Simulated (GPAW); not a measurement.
**Second-order optical response of BeSe**

Aim: the second-order susceptibility of BeSe, which has no centre of inversion. The cell comes from an older database entry, whose edges can differ from later determinations, mostly by under a per cent.

Calculated with GPAW 26.7.0; DFT, PBE, plane-wave PAW (GPAW data sets), scalar-relativistic, independent-particle second-harmonic generation.

This is a report of a sequence of runs, with most program output left out.

The database entry behind the starting cell differs from later determinations by our own check (about 1.3 % short), so it need not match the best structure at ambient conditions.

**1. Starting point**

It takes space group F-43m (No. 216, cubic). The conventional cell has a = 5.070 Å, b = 5.070 Å, c = 5.070 Å, α = 90.00°, β = 90.00°, γ = 90.00°. Nearest to Se lie 4 Be at 2.20 Å. Nearest to Be lie 4 Se at 2.20 Å. Farther neighbours and most contacts between anions are not listed.

**2. Ground state**

First the ground state: is it a metal or has it a gap?

This step: DFT, PBE, plane-wave PAW (GPAW data sets), scalar-relativistic, ground state (GPAW 26.7.0).

The input, gs.py:

```python
from ase import Atoms
from ase.dft.bandgap import bandgap
from gpaw import GPAW, PW, FermiDirac

atoms = Atoms(['Se', 'Be'],
              cell=[[0.000000000000, 2.535000000000, 2.535000000000],
                    [2.535000000000, 0.000000000000, 2.535000000000],
                    [2.535000000000, 2.535000000000, 0.000000000000]],
              scaled_positions=[[0.750000000000, 0.750000000000, 0.750000000000],
                                [0.000000000000, 0.000000000000, 0.000000000000]],
              pbc=[True, True, True])
atoms.calc = GPAW(mode=PW(500), xc='PBE', kpts={'size': (8, 8, 8), 'gamma': True},
                  occupations=FermiDirac(0.05), maxiter=150, txt='gs.txt')
print('energy (eV)', atoms.get_potential_energy())
print('Fermi level (eV)', atoms.calc.get_fermi_level())
print('valence electrons', atoms.calc.get_number_of_electrons())
print('gap (eV)', bandgap(atoms.calc, output=None)[0])
print('direct gap (eV)', bandgap(atoms.calc, direct=True, output=None)[0])
atoms.calc.write('gs.gpw')
```

Command:

```console
$ OMP_NUM_THREADS=1 python gs.py
```

Run time: 3.5 s. Hardware: 1 thread of Arm Neoverse V2, shared host; peak memory 0.13 GiB.

Read-outs, printed or worked out from the files:

```
energy                 : -8.745 eV
Fermi energy           : 6.703 eV
gap on the k-mesh      : 2.527 eV
direct gap on the mesh : 4.700 eV
electrons              : 8
```

There is a gap, 2.53 eV on this mesh (points off the mesh can give less).

**3. Momentum matrix elements**

Second-order sums need momentum matrix elements between all pairs of bands on a mesh that isn't folded by the point group.

This step: DFT, PBE, plane-wave PAW (GPAW data sets), scalar-relativistic, bands at fixed density, momentum matrix elements (GPAW 26.7.0).

The input, nlo.py:

```python
from ase.dft.bandgap import bandgap
from gpaw import GPAW, FermiDirac
from gpaw.nlopt.matrixel import make_nlodata

calc = GPAW('gs.gpw').fixed_density(kpts={'size': (10, 10, 10), 'gamma': False}, nbands=22, convergence={'bands': 16},
                                    occupations=FermiDirac(0.001), symmetry={'point_group': False, 'time_reversal': True}, txt='nlo.txt')
print('gap (eV)', bandgap(calc, output=None)[0])
print('direct gap (eV)', bandgap(calc, direct=True, output=None)[0])
print('top band over the Fermi level (eV)', min(calc.get_eigenvalues(kpt=k)[15] for k in range(len(calc.get_ibz_k_points()))) - calc.get_fermi_level())
calc.write('nlo.gpw', mode='all')
make_nlodata('nlo.gpw', ni=0, nf=16).write('mml.npz')
```

Command:

```console
$ OMP_NUM_THREADS=1 python nlo.py
```

Elapsed: 88 s, on 1 thread; peak memory 0.4 GiB.

This step gave:

| Property | Result |
| --- | --- |
| direct gap on the mesh | 4.777 eV |

**4. Second-harmonic generation**

The second-order response, which needs sums over three bands.

This step: DFT, PBE, plane-wave PAW (GPAW data sets), scalar-relativistic, independent-particle second-harmonic generation (GPAW 26.7.0).

The input, shg.py:

```python
import numpy as np
from gpaw.mpi import world
from gpaw.nlopt.basic import NLOData
from gpaw.nlopt.shg import get_shg

nlodata = NLOData.load('mml.npz', comm=world)
w = np.linspace(0.05, 6, 121)
for pol in ['xyz']:
    x = get_shg(nlodata, freqs=w, eta=0.05, pol=pol, eshift=0, gauge='lg', out_name=f'shg_{pol}.npy')
    np.savetxt(f'shg_{pol}.txt', np.c_[w, x[1].real * 1e12, x[1].imag * 1e12], fmt='%.5g', header='eV, Re and Im chi(2) in pm/V')
```

Command:

```console
$ OMP_NUM_THREADS=1 python shg.py
```

The job ended after 8.1 s (1 thread; peak memory 0.1 GiB).

This step gave:

* largest chi(2) component at low energy: 4.466 pm/V
* largest chi(2) at a resonance: 188.7 pm/V

Table of |χ(2)(−2ω;ω,ω)|, xyz by pump photon energy:

```csv
pump photon energy (eV),"|χ(2)(−2ω;ω,ω)|, xyz (pm/V)"
0.2,4.48
0.4,4.51
0.6,4.56
0.8,4.62
1.0,4.68
1.2,4.70
1.4,4.64
1.6,4.34
1.8,3.45
2.0,1.50
2.2,9.97
2.4,69.2
2.6,129
2.8,113
3.0,81.6
3.2,71.6
3.4,135
3.6,154
3.8,127
4.0,83.9
4.2,52.0
4.4,51.2
4.6,43.8
4.8,39.2
5.0,71.4
5.2,81.1
5.4,140
5.6,102
5.8,3.44
6.0,26.8
```

**5. Shift current**

The shift current is the intrinsic part of the bulk photovoltaic effect.

This step: DFT, PBE, plane-wave PAW (GPAW data sets), scalar-relativistic, independent-particle shift current (GPAW 26.7.0).

The input, shift.py:

```python
import numpy as np
from gpaw.mpi import world
from gpaw.nlopt.basic import NLOData
from gpaw.nlopt.shift import get_shift

nlodata = NLOData.load('mml.npz', comm=world)
w = np.linspace(0.0, 8, 121)
for pol in ['xyz']:
    x = get_shift(nlodata, freqs=w, eta=0.2, pol=pol, eshift=0, Etol=0.01, out_name=f'shift_{pol}.npy')
    np.savetxt(f'shift_{pol}.txt', np.c_[w, x[1].real * 1e6], fmt='%.5g', header='eV, sigma in uA/V^2')
```

Command:

```console
$ OMP_NUM_THREADS=1 python shift.py
```

Wall time 1 s (1 thread); peak memory 0.1 GiB.

Numbers from this step:

```
largest shift conductivity in size : 34.86 uA/V²
```

The shift-current conductivity, xyz by photon energy:

photon energy (eV), shift-current conductivity, xyz (uA/V²) and a bar from the least value:
```
     0.00        0.0 ##############################
     0.25        0.0 ##############################
     0.50       -0.1 ##############################
     0.75       -0.1 ##############################
     1.00       -0.1 ##############################
     1.25       -0.1 ##############################
     1.50       -0.2 ##############################
     1.75       -0.2 ##############################
     2.00       -0.3 ##############################
     2.25       -0.3 ##############################
     2.50       -0.4 ##############################
     2.75       -0.5 ##############################
     3.00       -0.6 #############################
     3.25       -0.8 #############################
     3.50       -1.0 #############################
     3.75       -1.3 #############################
     4.00       -1.9 ############################
     4.25       -3.0 ###########################
     4.50       -5.6 #########################
     4.75      -13.3 ##################
     5.00      -22.8 #########
     5.25      -30.0 ###
     5.50      -29.3 ####
     5.75      -26.9 ######
     6.00      -22.2 ##########
     6.25      -30.9 ##
     6.50      -32.5 #
     6.75      -26.0 #######
     7.00      -25.6 #######
     7.25      -22.6 ##########
     7.50      -33.3 
     7.75      -14.2 #################
     8.00       -2.4 ############################
```

**6. What came out**

| Quantity | Value |
| --- | --- |
| largest chi(2) component at low energy (second-harmonic generation, xyz) | 4.47 pm/V |
| largest shift conductivity in size (shift current) | 34.9 uA/V² |

**Reading.** The largest component at low energy is 4.47 pm/V; the highest resonance of the components run reaches 189 pm/V on the program's fine grid, a height that hangs on mesh and broadening. Heights and fine structure depend on the k-mesh and the broadening typed. These are independent-particle sums without local fields or excitons, and a gap that is too small makes χ(2) too large. Second-order sums converge slowly in k, and this mesh is coarse, so single components can be off by a large factor.

[Machine, clock and banner lines and Python warnings are left out of the logs.]

[Logs are printed without paths, hosts, clocks, repeated set-up lines and the standing remarks that a program may print on its own settings, such as how far it seeks lower states.]

[Hosts, paths, dates, database ids (printed as entryN), source tags and the programs' standing remarks are cut or masked in the printed files.]
